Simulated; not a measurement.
# Bilayer T-PbI2: surface electronic structure

Aim: the bands that angle-resolved photoemission would see on bilayer T-PbI2, and the vacuum level.

Method: DFT, PBEsol, plane-wave PAW, default files, scalar-relativistic, in the first sound run; inputs show where later runs differ.

### Step 1. The starting structure

Symmetry: P-3m1, No. 164, trigonal system. Conventional cell: a = 4.555 Å, b = 4.555 Å, c = 6.977 Å, α = 90.00°, β = 90.00°, γ = 120.00°. Nearest to Pb lie 6 I at 3.21 Å. I has 3 Pb at 3.21 Å nearest. Farther neighbours and most contacts between anions are not listed.

### Step 2. The crystal that the slab is cut from

The crystal itself, as given and without relaxation, is the reference for what the surface changes.

input.yaml

```yaml
crystal:
  lattice:
    - [4.555, 0.0, 0.0]
    - [-2.2775, 3.9447457142, 0.0]
    - [0.0, 0.0, 6.977]
  atoms:
    - { symbol: Pb, position: [0.0, 0.0, 0.0] }
    - { symbol: I, position: [0.6666666667, 0.3333333333, 0.735] }
    - { symbol: I, position: [0.3333333333, 0.6666666667, 0.265] }
kpoints:
  mp_grid: { grid: [6, 6, 4] }
scf:
  occupations: { method: fermi_dirac, width: 0.02 }
  n_extra_bands: 12
hamiltonian:
  xc: pbesol
  pseudopotentials: { kind: paw }
output:
  forces: true
  stress: true
  efg: { contact_densities: true }
  dos:
    projected: true
    de: 0.05
    e_range: [-30, 12]
    nscf_kmesh: { grid: [12, 12, 6] }
```

Command:

```
> dft run input.yaml --threads 4 --pin off --max-ram 12288MiB --backend cpu --events-out ev --progress --plain --runs-dir out
```

Numbers of over 12 decimals in the logs are rounded to 6 here.

Log:

```text
scf.n_extra_bands = 12 over 24 filled bands (N_el = 48.0): the run solves 36 bands
I, Pb: output.efg is read without spin–orbit coupling, which moves field gradients at and beside such atoms by some per cent and up to a factor of two; PAW files take it under magnetization.noncollinear and magnetization.spin_orbit
Engine: dft, x86_64-unknown-linux-gnu
Pseudopotentials: kind: paw
Pseudopotential: Pb, paw, valence charge 14, recommended cutoff 420 eV (normal), Pb.paw
Pseudopotential: I, paw, valence charge 17, recommended cutoff 420 eV (normal), I.paw
Functional definition: PBEsol
  exchange = pbesol_x
  correlation = pbesol_c
Crystal: 3 atoms, lattice volume = 125.365 Å³
Basis set: ecut = 420 eV, 2453 PW (Γ), exchange–correlation on 64×64×96 points (8 copies of the dense FFT grid, shifted against one another)
Bands: 36, of which v1, the nominal top of the filled ones, is band 24 counted from 1 (23 counted from 0)
Symmetry: 12 space group operations
Space group: P-3m1 (ITA 164), of the structure as read, at distance tolerance 5.0e-5 Å
k-points: 24 of 144
Non-local potential: Pb, projectors of the file, l = 0: 2, l = 1: 2, l = 2: 2, l = 3: 2
Non-local potential: I, projectors of the file, l = 0: 2, l = 1: 2, l = 2: 2, l = 3: 2
PAW form: soft (Blöchl's): semilocal exchange-correlation on the pseudo side does not see the compensation charge
PAW frozen core: Pb, regenerated for the run's functional, and the local potential with it (the file was generated under x = pbe(κ = 0.804, μ = 0.219515), c = pbe(β = 0.066725))
PAW frozen core: I, regenerated for the run's functional, and the local potential with it (the file was generated under x = pbe(κ = 0.804, μ = 0.219515), c = pbe(β = 0.066725))
PAW one-centre angular grid: Pb, 590 points (default); XC on 64 Gauss nodes
PAW one-centre angular grid: I, 590 points (default); XC on 64 Gauss nodes
Initial density: superposition of atomic densities (neutral atoms: chi_scale 0, normalization atom), corrected by the library's trained network
Initial wavefunctions: pseudopotential atomic-orbital guess
Functional: x = pbesol(κ = 0.804, μ = 0.123457), c = pbesol(β = 0.046)
SCF iter   1: F=—  HF=-26621.361492 eV  |F-HF|=—  |Δ(HF+E_count)|=         —  Δρ=1.80e-3  dr2=7.68e-3  ethr=1.77e-3  ⟨swp⟩=8.5  Hψ=4754  notcnv=0  defer=20
preconditioner: auto → Resta (q_TF=auto, 2.325 Å⁻¹)  ε∞=2.2  [insulator: Δε(μ)=2.094 eV  Ē_g=16.185 eV  σ=0.020 eV  W_gap=1.00  n_scr=22 (ndim 8)  ℏωp=17.5 eV  f_vac=0.121  D(μ)=0.00/eV (n_scr^D=0)  ε∞_Penn≈2.2]
SCF iter   2: F=—  HF=-26621.357690 eV  |F-HF|=—  |Δ(HF+E_count)|=   3.80e-3  Δρ=1.12e-3  dr2=1.25e-3  ethr=1.60e-5  ⟨swp⟩=2.9  Hψ=1609  notcnv=0  defer=146
SCF iter   3: F=—  HF=-26621.357746 eV  |F-HF|=—  |Δ(HF+E_count)|=   5.62e-5  Δρ=2.99e-4  dr2=8.96e-5  ethr=2.61e-6  ⟨swp⟩=3.0  Hψ=1432  notcnv=0  defer=146
SCF iter   4: F=—  HF=-26621.357777 eV  |F-HF|=—  |Δ(HF+E_count)|=   3.13e-5  Δρ=1.35e-4  dr2=2.09e-5  ethr=1.87e-7  ⟨swp⟩=2.9  Hψ=1285  notcnv=0  defer=146
SCF iter   5: F=—  HF=-26621.357802 eV  |F-HF|=—  |Δ(HF+E_count)|=   2.43e-5  Δρ=1.31e-5  dr2=3.68e-7  ethr=4.35e-8  ⟨swp⟩=2.2  Hψ=1012  notcnv=0  defer=146
SCF iter   6: F=-26621.357802 eV  HF=-26621.357802 eV  |F-HF|=1.28e-8  |Δ(HF+E_count)|=   5.94e-7  Δρ=5.82e-6  dr2=8.72e-8  ethr=2.08e-10  ⟨swp⟩=12.5  Hψ=5036  notcnv=0
SCF 1 converged in 6 iterations: F = -26621.357802 eV  dr2 = 8.72e-8
  greatest PAW one-centre occupation: 0.999 electrons in one spin orbital (limit 2), on the I atom at site 2 (counted from 0), in its partial waves of l = 2
NSCF: frozen V_eff on 100 k-points
SCF converged after 6 iterations
Free energy (F): -26621.357802 eV
Harris-Foulkes:  -26621.357802 eV  (|F-HF|=1.28e-8)
Internal energy: -26621.357802 eV  (E = F + TS)
E sigma→0 (E₀):  -26621.357802 eV
Fermi energy:    6.090292 eV
--- Per-component energies (eV) ---
  E_band       = -875.887343
  E_kinetic    = 664.749753
  E_local      = -5499.346687  (includes V_loc(G=0)·N_el)
  E_nonlocal   = 173.942820
  E_hartree    = 2668.764819
  E_xc         = -473.179577
  E_vxc        = -389.066234  (∫ρ·V_xc dr)
  E_paw        = -19725.490017  (= ΣΔE_a)
  E_vpaw       = -1163.703209  (= ΣTr[D̂ρ^β])
  E_aug_tail   = 0.000071  (compensation charges beyond the density's cutoff)
  E_ewald      = -4431.685384
  E_core_change = 0.886401  (= ΣΔE_core)
  E_smearing   = -0.000000  (= −TS)
  E_closure    = 0.000000  (closes the sum)
  Σ components = -26621.357802   (vs F -26621.357802, Δ=0.00e0)
--- Forces (eV/Å), atoms counted from 1 ---
  atom   1  Pb    -0.00000000     0.00000000     0.00000000
  atom   2  I      0.00000000    -0.00000000    -0.00936409
  atom   3  I      0.00000000     0.00000000     0.00936409
  max |Σ_I F_I| component: 4.63e-18 eV/Å
--- Stress (GPa, compression-positive) ---
        0.009160       0.000000      -0.000000
       -0.000000       0.009160       0.000000
        0.000000       0.000000       0.148065
  P = ⅓ Tr σ = 0.0555 GPa (0.555 kbar)
--- PAW observables at the nuclei: V_zz in 10²¹ V/m², potentials from the cell's mean, atoms counted from 1 ---
  atom   1  Pb V_zz =    +1.720628   η = 0.0000   by run symmetry: allowed
            electrostatic potential = -17474.615663 V   contact ρ = 16512027.273977 e/Å³
  atom   2  I  V_zz =    +0.624367   η = 0.0000   by run symmetry: allowed
            electrostatic potential = -8887.418928 V   contact ρ = 1601688.858562 e/Å³
  atom   3  I  V_zz =    +0.624367   η = 0.0000   by run symmetry: allowed
            electrostatic potential = -8887.418928 V   contact ρ = 1601688.858562 e/Å³
--- Band table (eV; the first three rows and the last of 24) ---
  k-point 0: bands = [... 20 lower, 4.0052, 4.0987, 4.0987, 4.3167, 7.4038, 8.3440, 8.3440, 11.2729, ... 8 higher]
  k-point 1: bands = [... 20 lower, 3.9158, 4.2102, 4.2102, 4.7609, 7.2780, 8.2472, 8.2472, 11.4096, ... 8 higher]
  k-point 2: bands = [... 20 lower, 3.8699, 4.2788, 4.2788, 5.0303, 7.1476, 8.1546, 8.1546, 11.3322, ... 8 higher]
  k-point 23: bands = [... 20 lower, 2.3283, 4.2615, 4.2615, 4.9491, 8.3366, 8.3366, 9.1590, 11.9703, ... 8 higher]
```

Run time: 3.7 s. Hardware: 4 threads of Intel Xeon 6975P-C (Granite Rapids), shared host; peak memory 0.62 GiB.

The column dr2 measures how far the density is from self-consistency, as an energy; F and HF (Harris–Foulkes) agree once it is small.

This step gave:

```yaml
free_energy: -26621.3578 eV
fermi_energy: 6.090 eV
symmetry_operations: 12
pressure: 0.05546 GPa
gap_on_the_k_mesh: 2.117 eV
zero_of_energy: valence-band maximum
share_of_occupied_states_in_no_projected_shell: 0.003 of the occupied states in the window
```

The spectra weight each projected shell by its atomic cross section (Dirac–Hartree–Slater) and angular factor, for unpolarised light with the analyser at 54.7° from the beam. Broadening, on top of any smearing of the DOS itself: a Gaussian of 0.6 eV and a Lorentzian of 0.2 eV plus 0.05 times the binding energy (full widths), Fermi edge at 77 K. Curves are cut 10 eV under the photon energy, above any shell that the free atom's threshold puts out of reach, or at the lower edge of the window: 10.4 eV at 21.2 eV, 17.6 eV at 40.8 eV, 17.6 eV at 150 eV, 17.6 eV at 1486.7 eV and 17.6 eV at 5414.7 eV. Dipole terms alone, which is rough above 3 keV; no background, satellites or final-state effects.

Share of each shell in the spectrum's area (%), by photon energy:

```csv
shell,21.2 eV,40.8 eV,150 eV,1486.7 eV,5414.7 eV
Pb 6s,2.7,0.1,2.5,2.0,3.7
Pb 6p,6.5,0.6,1.2,0.9,1.6
Pb 5d,0.0,94.7,61.9,73.6,66.9
I 5s,0.0,0.4,14.2,7.5,11.0
I 5p,90.8,4.3,20.2,16.0,16.9
```

### Step 3. Relaxing the atoms

System of this step: PbI2. The cell holds 6 atoms: 4 I and 2 Pb. Cell: a = 4.555 Å, b = 4.555 Å, c = 25.675 Å, α = 90.0°, β = 90.0°, γ = 120.0°. It derives from PbI2. How the cell was made: sheets cut from a layered crystal; 2 sheets. Regions: L1, 1 atom (1 I); L2, 1 atom (1 Pb); L3, 1 atom (1 I); mid, 1 atom (1 I); rest, 2 atoms (1 Pb and 1 I). Vacuum lies along c.

The cut or typed positions aren't at rest, and spectra shift with geometry, so the relaxation comes first. A dispersion term is on, which sets the spacing of the sheets.

input.yaml

```yaml
crystal:
  lattice:
    - [4.555, 0.0, 0.0]
    - [-2.2775, 3.944745714, 0.0]
    - [0.0, 0.0, 25.67481]
  atoms:
    - { symbol: I, position: [0.333333333, 0.666666667, 0.707884888] }
    - { symbol: Pb, position: [0.0, 0.0, 0.635872476] }
    - { symbol: I, position: [0.666666667, 0.333333333, 0.563860064] }
    - { symbol: I, position: [0.333333333, 0.666666667, 0.436139936] }
    - { symbol: Pb, position: [0.0, 0.0, 0.364127524] }
    - { symbol: I, position: [0.666666667, 0.333333333, 0.292115112] }
kpoints:
  mp_grid: { grid: [6, 6, 1] }
scf:
  occupations: { method: fermi_dirac, width: 0.02 }
  n_extra_bands: 8
hamiltonian:
  xc: pbesol
  pseudopotentials: { kind: paw }
  dispersion: d3bj
output:
  forces: true
  write_potential: true
  volumetric_format: []
relax:
  f_tol: 0.03
  max_steps: 45
  cell: { fix: [c, alpha, beta] }
```

Log:

```text
[...]
Crystal: 6 atoms, lattice volume = 461.333 Å³
Basis set: ecut = 420 eV, 9043 PW (Γ), exchange–correlation on 64×64×360 points (8 copies of the dense FFT grid, shifted against one another)
Bands: 56, of which v1, the nominal top of the filled ones, is band 48 counted from 1 (47 counted from 0)
Symmetry: 12 space group operations
[...]
k-points: 7 of 36
[...]
SCF iter   1: F=—  HF=-53244.165930 eV  |F-HF|=—  |Δ(HF+E_count)|=         —  Δρ=1.51e-3  dr2=3.35e-2  ethr=1.77e-3  ⟨swp⟩=11.9  Hψ=1947  notcnv=0
[...]
SCF iter   7: F=-53244.160190 eV  HF=-53244.160190 eV  |F-HF|=1.75e-7  |Δ(HF+E_count)|=   9.35e-7  Δρ=4.08e-6  dr2=7.16e-8  ethr=1.04e-10  ⟨swp⟩=8.0  Hψ=2878  notcnv=0
SCF 1 converged in 7 iterations: F = -53244.160190 eV  dr2 = 7.16e-8
[...]
relax step   1: F+E_penalty+E_count = -53244.16018973 eV  Δ(F+E_penalty+E_count) = +0.000e0 eV  max|allowed force component| = 4.854e-2 eV/Å  Δτ_max = 0.0000 Å  P = -0.455 GPa  Ω = 461.333 Å³  fix = [c, alpha, beta]  reactions: c -0.313 GPa  (7 SCF iters, dr2 threshold 1.00e-7 eV, accepted)
Crystal: 6 atoms, lattice volume = 447.444 Å³
Basis set: ecut = 420 eV, 8755 PW (Γ), exchange–correlation on 64×64×360 points (8 copies of the dense FFT grid, shifted against one another)
[...]
iter 1 solved again at ethr=3.67e-5 eV; its pass at ethr=3.10e-3 eV (dr2=3.53e-2 eV) is discarded
[...]
SCF iter   7: F=-53244.208031 eV  HF=-53244.208031 eV  |F-HF|=9.68e-8  |Δ(HF+E_count)|=   3.07e-7  Δρ=5.52e-6  dr2=1.01e-7  ethr=6.25e-10  ⟨swp⟩=11.0  Hψ=2970  notcnv=0
SCF 2 converged in 7 iterations: F = -53244.208031 eV  dr2 = 1.01e-7
relax step   2: F+E_penalty+E_count = -53244.20803112 eV  Δ(F+E_penalty+E_count) = -4.784e-2 eV  max|allowed force component| = 1.024e-1 eV/Å  Δτ_max = 0.1943 Å  P = -0.199 GPa  Ω = 447.444 Å³  energy of the carried Pulay correction = +8.996e-4 eV  fix = [c, alpha, beta]  reactions: c -0.102 GPa  (7 SCF iters, dr2 threshold 6.00e-7 eV, accepted)
Crystal: 6 atoms, lattice volume = 440.804 Å³
Basis set: ecut = 420 eV, 8683 PW (Γ), exchange–correlation on 64×64×360 points (8 copies of the dense FFT grid, shifted against one another)
[...]
SCF iter   6: F=-53244.213698 eV  HF=-53244.213698 eV  |F-HF|=1.21e-7  |Δ(HF+E_count)|=   1.35e-6  Δρ=6.94e-6  dr2=2.00e-7  ethr=6.25e-10  ⟨swp⟩=9.0  Hψ=2966  notcnv=0
SCF 3 converged in 6 iterations: F = -53244.213698 eV  dr2 = 2.00e-7
relax step   3: F+E_penalty+E_count = -53244.21369812 eV  Δ(F+E_penalty+E_count) = -5.667e-3 eV  max|allowed force component| = 9.010e-2 eV/Å  Δτ_max = 0.0472 Å  P = +0.093 GPa  Ω = 440.804 Å³  energy of the carried Pulay correction = +1.346e-3 eV  fix = [c, alpha, beta]  reactions: c +0.159 GPa  (6 SCF iters, dr2 threshold 6.00e-7 eV, accepted)
[...]
relax step   4: F+E_penalty+E_count = -53244.21669889 eV  Δ(F+E_penalty+E_count) = -3.001e-3 eV  max|allowed force component| = 5.113e-3 eV/Å  Δτ_max = 0.0380 Å  P = -0.003 GPa  Ω = 438.538 Å³  energy of the carried Pulay correction = +1.501e-3 eV  fix = [c, alpha, beta]  reactions: c +0.008 GPa  (6 SCF iters, dr2 threshold 5.07e-7 eV, accepted)
Basis set: ecut = 420 eV, 8647 PW (Γ), exchange–correlation on 60×60×360 points (8 copies of the dense FFT grid, shifted against one another)
[...]
SCF iter   1: F=—  HF=-53244.215094 eV  |F-HF|=—  |Δ(HF+E_count)|=         —  Δρ=3.68e-5  dr2=1.15e-6  ethr=1.15e-6  ⟨swp⟩=3.1  Hψ=2957  notcnv=0
eigensolver tolerance schedule: the retry pair's looser diagonalisation over-reported the residual by 957.96 of it (diagonalisation noise at 0.55 of the residual, at the tolerance the schedule requests for it); recorded, not acted on — ethr = c·dr2/N_el stays at c = 1.0e-1
[...]
SCF iter   2: F=—  HF=-53244.215211 eV  |F-HF|=—  |Δ(HF+E_count)|=   1.17e-4  Δρ=1.80e-5  dr2=2.80e-7  ethr=1.20e-9  ⟨swp⟩=2.9  Hψ=847  notcnv=0
[...]
SCF iter   7: F=-53244.215211 eV  HF=-53244.215211 eV  |F-HF|=7.28e-12  |Δ(HF+E_count)|=  1.24e-10  Δρ=3.90e-8  dr2=8.71e-12  ethr=1.00e-12  ⟨swp⟩=7.1  Hψ=2237  notcnv=0
SCF 5 converged in 7 iterations: F = -53244.215211 eV  dr2 = 8.71e-12
relax step   5: F+E_penalty+E_count = -53244.21521093 eV  Δ(F+E_penalty+E_count) = +1.488e-3 eV  max|allowed force component| = 5.095e-3 eV/Å  Δτ_max = 0.0000 Å  P = -0.003 GPa  Ω = 438.538 Å³  fix = [c, alpha, beta]  reactions: c +0.008 GPa  stress off target by 8.82e-3 GPa on what of the cell is left free  SCF on the basis re-selected at this cell (its energy is not comparable with the rows above)  (7 SCF iters)
basis re-selected at this cell: Δ(F+E_penalty+E_count) = +1.488e-3 eV, ΔP = -0.001 GPa vs the last step (what re-selecting the basis moved, of the pressure what is left beyond the Pulay correction that the steps carried, after the strain that the cell walked since its last selection, with what the two solves' SCF thresholds leave and, on support functions, any second-order correction that the steps lacked; it is no measure of the basis error at this ecutwfc). The dense FFT grid was sized anew with the basis: this SCF ran on 30×30×180 points, the steps before it on 32×32×180, so part of this shift can come from that change (see relax.cell in the input reference). [rest of the remark cut]
WARN: The output density's exchange-correlation potential varies sharply where the density is thin. Do not read a vacuum level from v_tot or v_xc, or from such a field of the output density. On a cell that repeats whose density bears no net charge and no dipole along the vacuum's axis use v_es (v_loc + v_h of the components); under efield.dipole_correction with no amplitude use v_es + v_field, which holds any externa [...]
SCF converged after 7 iterations
Free energy (F): -53244.215211 eV
[...]
Internal energy: -53244.215211 eV  (E = F + TS)
E sigma→0 (E₀):  -53244.215211 eV
Fermi energy:    1.466143 eV
[...]
--- Forces (eV/Å), atoms counted from 1 ---
  atom   1  I     -0.00000000     0.00000000     0.00456051
  atom   2  Pb     0.00000000    -0.00000000     0.00107693
  atom   3  I      0.00000000    -0.00000000    -0.00509503
  atom   4  I     -0.00000000     0.00000000     0.00509503
  atom   5  Pb     0.00000000     0.00000000    -0.00107693
  atom   6  I      0.00000000    -0.00000000    -0.00456051
  max |Σ_I F_I| component: 5.20e-18 eV/Å
--- Stress (GPa, compression-positive) ---
       -0.008819       0.000000      -0.000000
        0.000000      -0.008819      -0.000000
       -0.000000      -0.000000       0.007728
  P = ⅓ Tr σ = -0.0033 GPa (-0.033 kbar)
--- Band table (eV; the first three rows and the last of 7) ---
  k-point 0: bands = [... 44 lower, -0.4651, -0.3952, -0.3952, 0.3154, 2.6092, 2.7914, 3.5803, 3.5803, ... 4 higher]
  k-point 1: bands = [... 44 lower, -0.5485, -0.3722, 0.0656, 0.2643, 3.0839, 3.3410, 3.6654, 3.8046, ... 4 higher]
  k-point 2: bands = [... 44 lower, -0.7183, -0.4613, -0.3834, -0.0438, 3.1719, 3.4817, 4.0165, 4.1031, ... 4 higher]
  k-point 6: bands = [... 44 lower, -0.6932, -0.6932, -0.3829, 0.0986, 3.6590, 3.6590, 4.2743, 4.2743, ... 4 higher]
--- Relaxed structure (4 steps of the walk, 4 accepted, 1 SCFs on fresh bases) ---
  F+E_penalty+E_count = -53244.21521093 eV   max|allowed force component| = 5.095e-3 eV/Å   (the final SCF, on the basis selected at the relaxed cell)
  cell:  # Å, volume = 438.5382 Å³
    - [4.441041, 0.0, 0]
    - [-2.220520, 3.846054, 0]
    - [0, 0, 25.67481]
  atoms:
    - { symbol: I, position: [0.333333, 0.666667, 0.705659] }
    - { symbol: Pb, position: [-3.030841045481776e-18, 0, 0.631678] }
    - { symbol: I, position: [0.666667, 0.333333, 0.557958] }
    - { symbol: I, position: [0.333333, 0.666667, 0.442042] }
    - { symbol: Pb, position: [3.0308410454817756e-18, 0, 0.368322] }
    - { symbol: I, position: [0.666667, 0.333333, 0.294341] }
```

The job ended after 7.8 s (4 threads; peak memory 1.1 GiB).

Step by step:

```
step  energy less that of the first step (eV)  largest force component (eV/Å)  pressure (GPa)  volume (Å³)
   1                                   0.0000                          0.0485           -0.46       461.33
   2                                  -0.0478                          0.1024           -0.20       447.44
   3                                  -0.0535                          0.0901            0.09       440.80
   4                                  -0.0565                          0.0051            0.00       438.54
  5*                                  -0.0550                          0.0051            0.00       438.54
```

Relaxation steps marked * repeat the geometry before them on a plane-wave basis chosen anew for their cell, so energy and pressure can jump there.

The run keeps the 12 symmetry operations that it works with, so distortions that break them were not tested.

```
cell as run  before  after  change
      a (Å)   4.555  4.441  -2.5 %
      b (Å)   4.555  4.441  -2.5 %
```

The atoms that moved most (Å, along periodic axes as changes of fractional coordinates times the final cell, across vacuum about the mean position):

| atom | dx | dy | dz | length |
| --- | --- | --- | --- | --- |
| I4 | 0.000 | 0.000 | 0.152 | 0.152 |
| I3 | 0.000 | 0.000 | -0.152 | 0.152 |
| Pb5 | 0.000 | 0.000 | 0.108 | 0.108 |
| Pb2 | 0.000 | 0.000 | -0.108 | 0.108 |
| I1 | 0.000 | 0.000 | -0.057 | 0.057 |
| I6 | 0.000 | 0.000 | 0.057 | 0.057 |

Final coordinates:

```xyz
6
Lattice="4.4410 0.0000 0.0000 -2.2205 3.8461 0.0000 0.0000 0.0000 25.6748" Properties=species:S:1:pos:R:3
I     0.0000    2.5640   18.1177
Pb    0.0000    0.0000   16.2182
I     2.2205    1.2820   14.3255
I     0.0000    2.5640   11.3493
Pb    0.0000    0.0000    9.4566
I     2.2205    1.2820    7.5572
```

This step gave:

```
free energy                                                         : -53244.2152 eV
Fermi energy                                                        : 1.466 eV
pressure                                                            : -0.003303 GPa
gap on the k-mesh                                                   : 2.294 eV
ionisation potential, upper face                                    : 6.050 eV
upper vacuum level less the lowest empty level (Kohn–Sham affinity) : 3.756 eV
ionisation potential, lower face                                    : 6.050 eV
```

The relaxation ends with a largest force component of 0.0051 eV/Å.

(Part 1 of 3 ends here.)

[Logs are printed without paths, hosts, clocks, repeated set-up lines and the standing remarks that a program may print on its own settings, such as how far it seeks lower states.]

[Hosts, paths, dates, database ids (printed as entryN), source tags and the programs' standing remarks are cut or masked in the printed files.]

[Maps of the electrostatic potential energy from the program leave out the sawtooth potential of an applied field or a dipole correction, so their vacuum need not be flat; work functions include it.]
